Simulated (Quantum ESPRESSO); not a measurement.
# FeP: which magnetic order is lowest

A self-consistent run ends on one state, which hangs on the start. Several orders of FeP are started in Quantum ESPRESSO and their energies compared.

Main program and level: Quantum ESPRESSO 7.5; LDA; plane waves with GBRV 1.5 LDA potentials, no spin-orbit coupling.

Experimental background.

“Anisotropic hyperfine interactions in FeP studied by 57Fe Mossbauer spectroscopy and 31P NMR” (2015, arxiv:1509.06953) quotes from earlier work for FeP, MnP-type orthorhombic, helimagnetic (earlier literature work): moment (Fe2 moment in the two-site helical model) 0.46 μB [literature value from one of two magnetic models that the neutron data could not …].

### 1. Starting point

Symmetry: Pnma, No. 62, orthorhombic system. The conventional cell has a = 5.187 Å, b = 3.093 Å, c = 5.793 Å, α = 90.00°, β = 90.00°, γ = 90.00°. Nearest to Fe lie 6 P at 2.26 to 2.35 Å. Nearest to P lie 6 Fe at 2.26 to 2.35 Å. Farther neighbours are not listed.

The cell comes from the Crystallography Open Database.

### 2. Run 1, typed as ferro ++++

The signs are those of the starting moments on the seeded atoms, the atoms that are given a moment.

File pw.in:

```
&CONTROL
  calculation = 'scf'
  prefix = 'pwscf'
  outdir = './tmp'
  pseudo_dir = './pseudo'
  disk_io = 'nowf'
/
&SYSTEM
  ibrav = 0
  celldm(1) = 8
  nat = 8
  ntyp = 2
  ecutwfc = 40
  ecutrho = 280
  nbnd = 60
  occupations = 'smearing'
  smearing = 'fd'
  degauss = 0.00734986
  nspin = 2
  starting_magnetization(1) = 0.175
  starting_magnetization(2) = 0
/
&ELECTRONS
  conv_thr = 1.6d-08
  electron_maxstep = 150
  mixing_beta = 0.3
/
ATOMIC_SPECIES
Fe     55.8450 fe_lda_v1.5.uspp.F.UPF
P      30.9738 p_lda_v1.5.uspp.F.UPF
CELL_PARAMETERS alat
   1.2252511760542    0.0000000000000    0.0000000000000
   0.0000000000000    0.7306153629334    0.0000000000000
   0.0000000000000    0.0000000000000    1.3683979299946
ATOMIC_POSITIONS crystal
Fe      0.9950000000    0.7500000000    0.2000000000
Fe      0.0050000000    0.2500000000    0.8000000000
Fe      0.5050000000    0.2500000000    0.7000000000
Fe      0.4950000000    0.7500000000    0.3000000000
P       0.8100000000    0.7500000000    0.5700000000
P       0.1900000000    0.2500000000    0.4300000000
P       0.6900000000    0.2500000000    0.0700000000
P       0.3100000000    0.7500000000    0.9300000000
K_POINTS automatic
8 8 8 0 0 0
```

Launch:

```console
OMP_NUM_THREADS=1 mpirun -n 4 pw.x -nk 4 -in pw.in > pw.out
```

The log of the run:

```text
Program PWSCF v.7.5 starts

     Message from routine setup:
     using ibrav=0 with symmetry is DISCOURAGED, use correct ibrav instead

     K-points division:     npool     =       4
     Subspace diagonalization in iterative solution of the eigenvalue problem:

     G-vector sticks info
     --------------------
     sticks:   dense  smooth     PW     G-vecs:    dense   smooth      PW
     Sum        1283     725    225                49609    21437    3665

     Using Slab Decomposition

     bravais-lattice index     =            0
     lattice parameter (alat)  =       8.0000  a.u.
     unit-cell volume          =     627.1859 (a.u.)^3
     number of atoms/cell      =            8
     number of atomic types    =            2
     number of electrons       =        84.00
     number of Kohn-Sham states=           60
     kinetic-energy cutoff     =      40.0000  Ry
     charge density cutoff     =     280.0000  Ry
     scf convergence threshold =      1.6E-08
     mixing beta               =       0.3000
     number of iterations used =            8  plain     mixing
     Exchange-correlation=  SLA  PZ   NOGX NOGC
                           (   1   1   0   0   0   0   0)

     celldm(1)=   8.000000  celldm(2)=   0.000000  celldm(3)=   0.000000
     celldm(4)=   0.000000  celldm(5)=   0.000000  celldm(6)=   0.000000

     crystal axes: (cart. coord. in units of alat)
               a(1) = (   1.225251   0.000000   0.000000 )
               a(2) = (   0.000000   0.730615   0.000000 )
               a(3) = (   0.000000   0.000000   1.368398 )

     reciprocal axes: (cart. coord. in units 2 pi/alat)
               b(1) = (  0.816159  0.000000  0.000000 )
               b(2) = (  0.000000  1.368709  0.000000 )
               b(3) = (  0.000000  0.000000  0.730782 )

     PseudoPot. # 1 for Fe read from file:
     fe_lda_v1.5.uspp.F.UPF
     Pseudo is Ultrasoft + core correction, Zval = 16.0
     Generated by new atomic code, or converted to UPF format
     Using radial grid of  861 points,  6 beta functions with:
                l(1) =   0
                l(2) =   0
                l(3) =   1
                l(4) =   1
                l(5) =   2
                l(6) =   2
     Q(r) pseudized with  8 coefficients,  rinner =    1.000   1.000   1.000
                                                       1.000   1.000

     PseudoPot. # 2 for P  read from file:
     p_lda_v1.5.uspp.F.UPF
     Pseudo is Ultrasoft + core correction, Zval =  5.0
     Generated by new atomic code, or converted to UPF format
     Using radial grid of  903 points,  6 beta functions with:
                l(1) =   0
                l(2) =   0
                l(3) =   1
                l(4) =   1
                l(5) =   2
                l(6) =   2
     Q(r) pseudized with  8 coefficients,  rinner =    1.300   1.300   1.300
                                                       1.300   1.300

     atomic species   valence    mass     pseudopotential
     Fe               16.00    55.84500     Fe( 1.00)
     P                 5.00    30.97380     P ( 1.00)

     Starting magnetic structure
     atomic species   magnetization
     Fe              0.175
     P               0.000

      8 Sym. Ops., with inversion, found ( 6 have fractional translation)

   Cartesian axes

     site n.     atom                  positions (alat units)
         1        Fe     tau(   1) = (   1.2191249   0.5479615   0.2736796  )
         2        Fe     tau(   2) = (   0.0061263   0.1826538   1.0947183  )
         3        Fe     tau(   3) = (   0.6187518   0.1826538   0.9578786  )
         4        Fe     tau(   4) = (   0.6064993   0.5479615   0.4105194  )
         5        P      tau(   5) = (   0.9924535   0.5479615   0.7799868  )
         6        P      tau(   6) = (   0.2327977   0.1826538   0.5884111  )
         7        P      tau(   7) = (   0.8454233   0.1826538   0.0957879  )
         8        P      tau(   8) = (   0.3798279   0.5479615   1.2726101  )

     number of k points=   125  Fermi-Dirac smearing, width (Ry)=  0.0073

     Number of k-points >= 100: set verbosity='high' to print them.

     Dense  grid:    49609 G-vectors     FFT dimensions: (  54,  32,  60)

     Smooth grid:    21437 G-vectors     FFT dimensions: (  40,  24,  48)

     Check: negative core charge=   -0.000036
     Generating pointlists ...
     new r_m :   0.2204 (alat units)  1.7632 (a.u.) for type    1
     new r_m :   0.2204 (alat units)  1.7632 (a.u.) for type    2

     Initial potential from superposition of free atoms

     starting charge      79.9994, renormalised to      84.0000
     Starting wfcs are   68 randomized atomic wfcs

     Self-consistent Calculation

     iteration #  1     ecut=    40.00 Ry     beta= 0.30
     Davidson diagonalization with overlap
     ethr =  1.00E-02,  avg # of iterations =  4.8

     total energy              =   -1061.88914294 Ry
     estimated scf accuracy    <       6.60492663 Ry

     total magnetization       =     5.66 Bohr mag/cell
     absolute magnetization    =     6.79 Bohr mag/cell

     iteration #  2     ecut=    40.00 Ry     beta= 0.30
     Davidson diagonalization with overlap
     ethr =  7.86E-03,  avg # of iterations =  2.1

     total energy              =   -1063.04746543 Ry
     estimated scf accuracy    <       7.16054975 Ry

     total magnetization       =     3.08 Bohr mag/cell
     absolute magnetization    =     4.55 Bohr mag/cell

     iteration #  3     ecut=    40.00 Ry     beta= 0.30
     Davidson diagonalization with overlap
     ethr =  7.86E-03,  avg # of iterations =  1.0

     total energy              =   -1063.84560666 Ry
     estimated scf accuracy    <       0.19318314 Ry

     total magnetization       =     4.59 Bohr mag/cell
     absolute magnetization    =     5.98 Bohr mag/cell

     [... further iterations left out ...]

     iteration # 17     ecut=    40.00 Ry     beta= 0.30
     Davidson diagonalization with overlap
     ethr =  1.30E-08,  avg # of iterations =  4.0

     total energy              =   -1063.93836935 Ry
     estimated scf accuracy    <       0.00000065 Ry

     total magnetization       =     1.13 Bohr mag/cell
     absolute magnetization    =     1.37 Bohr mag/cell

     iteration # 18     ecut=    40.00 Ry     beta= 0.30
     Davidson diagonalization with overlap
     ethr =  7.73E-10,  avg # of iterations =  2.9

     total energy              =   -1063.93836783 Ry
     estimated scf accuracy    <       0.00000024 Ry

     total magnetization       =     1.13 Bohr mag/cell
     absolute magnetization    =     1.36 Bohr mag/cell

     iteration # 19     ecut=    40.00 Ry     beta= 0.30
     Davidson diagonalization with overlap
     ethr =  2.85E-10,  avg # of iterations =  3.7

     total energy              =   -1063.93837016 Ry
     estimated scf accuracy    <       0.00000002 Ry

     total magnetization       =     1.11 Bohr mag/cell
     absolute magnetization    =     1.34 Bohr mag/cell

     iteration # 20     ecut=    40.00 Ry     beta= 0.30
     Davidson diagonalization with overlap
     ethr =  2.10E-11,  avg # of iterations =  3.9

     Magnetic moment per site  (integrated on atomic sphere of radius R)
     atom   1 (R=0.220)  charge= 14.0986  magn=  0.2960
     atom   2 (R=0.220)  charge= 14.0986  magn=  0.2960
     atom   3 (R=0.220)  charge= 14.0986  magn=  0.2960
     atom   4 (R=0.220)  charge= 14.0986  magn=  0.2960
     atom   5 (R=0.220)  charge=  2.6368  magn= -0.0154
     atom   6 (R=0.220)  charge=  2.6368  magn= -0.0154
     atom   7 (R=0.220)  charge=  2.6368  magn= -0.0154
     atom   8 (R=0.220)  charge=  2.6368  magn= -0.0154

     End of self-consistent calculation

     Number of k-points >= 100: set verbosity='high' to print the bands.

     the Fermi energy is    15.7099 ev

!    total energy              =   -1063.93837027 Ry
     estimated scf accuracy    <          7.9E-09 Ry
     smearing contrib. (-TS)   =      -0.01465941 Ry
     internal energy E=F+TS    =   -1063.92371086 Ry

     The total energy is F=E-TS. E is the sum of the following terms:
     one-electron contribution =    -594.54388325 Ry
     hartree contribution      =     345.58226279 Ry
     xc contribution           =    -139.75003479 Ry
     ewald contribution        =    -675.21205561 Ry

     total magnetization       =     1.11 Bohr mag/cell
     absolute magnetization    =     1.35 Bohr mag/cell

     convergence has been achieved in  20 iterations

=------------------------------------------------------------------------------=
   JOB DONE.
=------------------------------------------------------------------------------=
```

Elapsed: 4.8 min, on 4 MPI ranks of Intel Xeon Platinum 8375C at 2.90GHz (Ice Lake), shared host; peak memory 1.1 GiB.

Spin moment in the atom's sphere by atom:

| atom | spin moment in the atom's sphere (μB) |
| --- | --- |
| Fe1 | 0.296 |
| Fe2 | 0.296 |
| Fe3 | 0.296 |
| Fe4 | 0.296 |
| P5 | -0.015 |
| P6 | -0.015 |
| P7 | -0.015 |
| P8 | -0.015 |

Numbers from this step:

| Property | Result |
| --- | --- |
| smearing term TS | 0.1995 eV |
| magnetization | 1.114 μB |
| absolute magnetization | 1.348 μB |
| final state | ferromagnetic |

Spin density in the ac plane at fractional y = 0.250, with atoms of Fe and P within 0.2 Å of it.

Values in e/Å³, 15 rows by 14 columns, each cell a mean:
```
 0.02  0.02  0.01  0.00  0.00  0.00  0.00  0.00  0.00 -0.01 -0.01  0.00  0.00  0.01
 0.23  0.12  0.02  0.00  0.00  0.00  0.00  0.00  0.00  0.00  0.00  0.00  0.01  0.08
 0.60  0.26  0.03  0.00  0.00  0.02  0.06  0.05  0.02  0.00  0.00  0.00  0.05  0.28
 0.38  0.10  0.01  0.00  0.00  0.06  0.41  0.38  0.11  0.01  0.00  0.00  0.06  0.42
 0.05  0.02  0.00  0.00  0.00  0.05  0.30  0.57  0.27  0.03  0.00  0.00  0.02  0.06
 0.00  0.00  0.00  0.00  0.00  0.01  0.08  0.21  0.13  0.02  0.00  0.00  0.00  0.00
 0.00  0.00 -0.01 -0.01  0.00  0.00  0.01  0.02  0.02  0.01  0.00  0.00  0.00  0.00
 0.00  0.00  0.00  0.00  0.00  0.00  0.00  0.00  0.00  0.00  0.00  0.00  0.00  0.00
 0.00  0.00 -0.01  0.00  0.00  0.00  0.00  0.00  0.00  0.00  0.00  0.00  0.00  0.00
 0.00 -0.01  0.00  0.00  0.00  0.00  0.00  0.00  0.00  0.00  0.00  0.00  0.00  0.00
 0.00 -0.01  0.00  0.00  0.00  0.00  0.00  0.00  0.00  0.00  0.00  0.00  0.00  0.00
 0.00  0.00  0.00  0.00  0.00  0.00  0.00  0.00 -0.01  0.00  0.00  0.00  0.00  0.00
 0.00  0.00  0.00  0.00  0.00  0.00  0.00  0.00 -0.01  0.00  0.00  0.00  0.00  0.00
 0.00  0.00  0.00  0.00  0.00  0.00  0.00  0.00  0.00 -0.01  0.00  0.00  0.00  0.00
 0.00  0.00  0.00  0.00  0.00  0.00  0.00  0.00  0.00  0.00  0.00  0.00  0.00  0.00
```
Columns run along a (5.2 Å), rows up along c (5.8 Å). Atoms in or near the plane, at fractional coordinates: Fe at (0.00, 0.80), Fe at (0.50, 0.70), P at (0.19, 0.43), P at (0.69, 0.07).

Valence density in the ac plane at fractional y = 0.250, with atoms of Fe and P within 0.2 Å of it. It is the smooth field of the valence electrons, not physical close to the nuclei.

Ten steps, logarithmic in the rise over the least value, from '0' (0 e/Å³) to '9' (22 e/Å³), each cell a mean:
```
32100011222222
85211112222236
98311245321259
97311489731148
53212599831124
22222368621111
12222222210001
22222211000001
22332210000000
22222110000000
12221111110000
11100001222111
00000012222211
00000012233221
10000012222221
```
Columns run along a (5.2 Å), rows up along c (5.8 Å). Atoms in or near the plane, at fractional coordinates: Fe at (0.00, 0.80), Fe at (0.50, 0.70), P at (0.19, 0.43), P at (0.69, 0.07).

(Continued in part 2 of 2.)

[Logs and program files are shortened in this print: banners, set-up blocks, solver, clock and traceback lines can be left out without a mark of their own.]

[Logs are printed without paths, hosts, clocks, repeated set-up lines and the standing remarks that a program may print on its own settings, such as how far it seeks lower states.]

[Hosts, paths, dates, database ids (printed as entryN), source tags and the programs' standing remarks are cut or masked in the printed files.]

[Where a cell is said to come from a database of computed structures, the database is the Materials Project.]
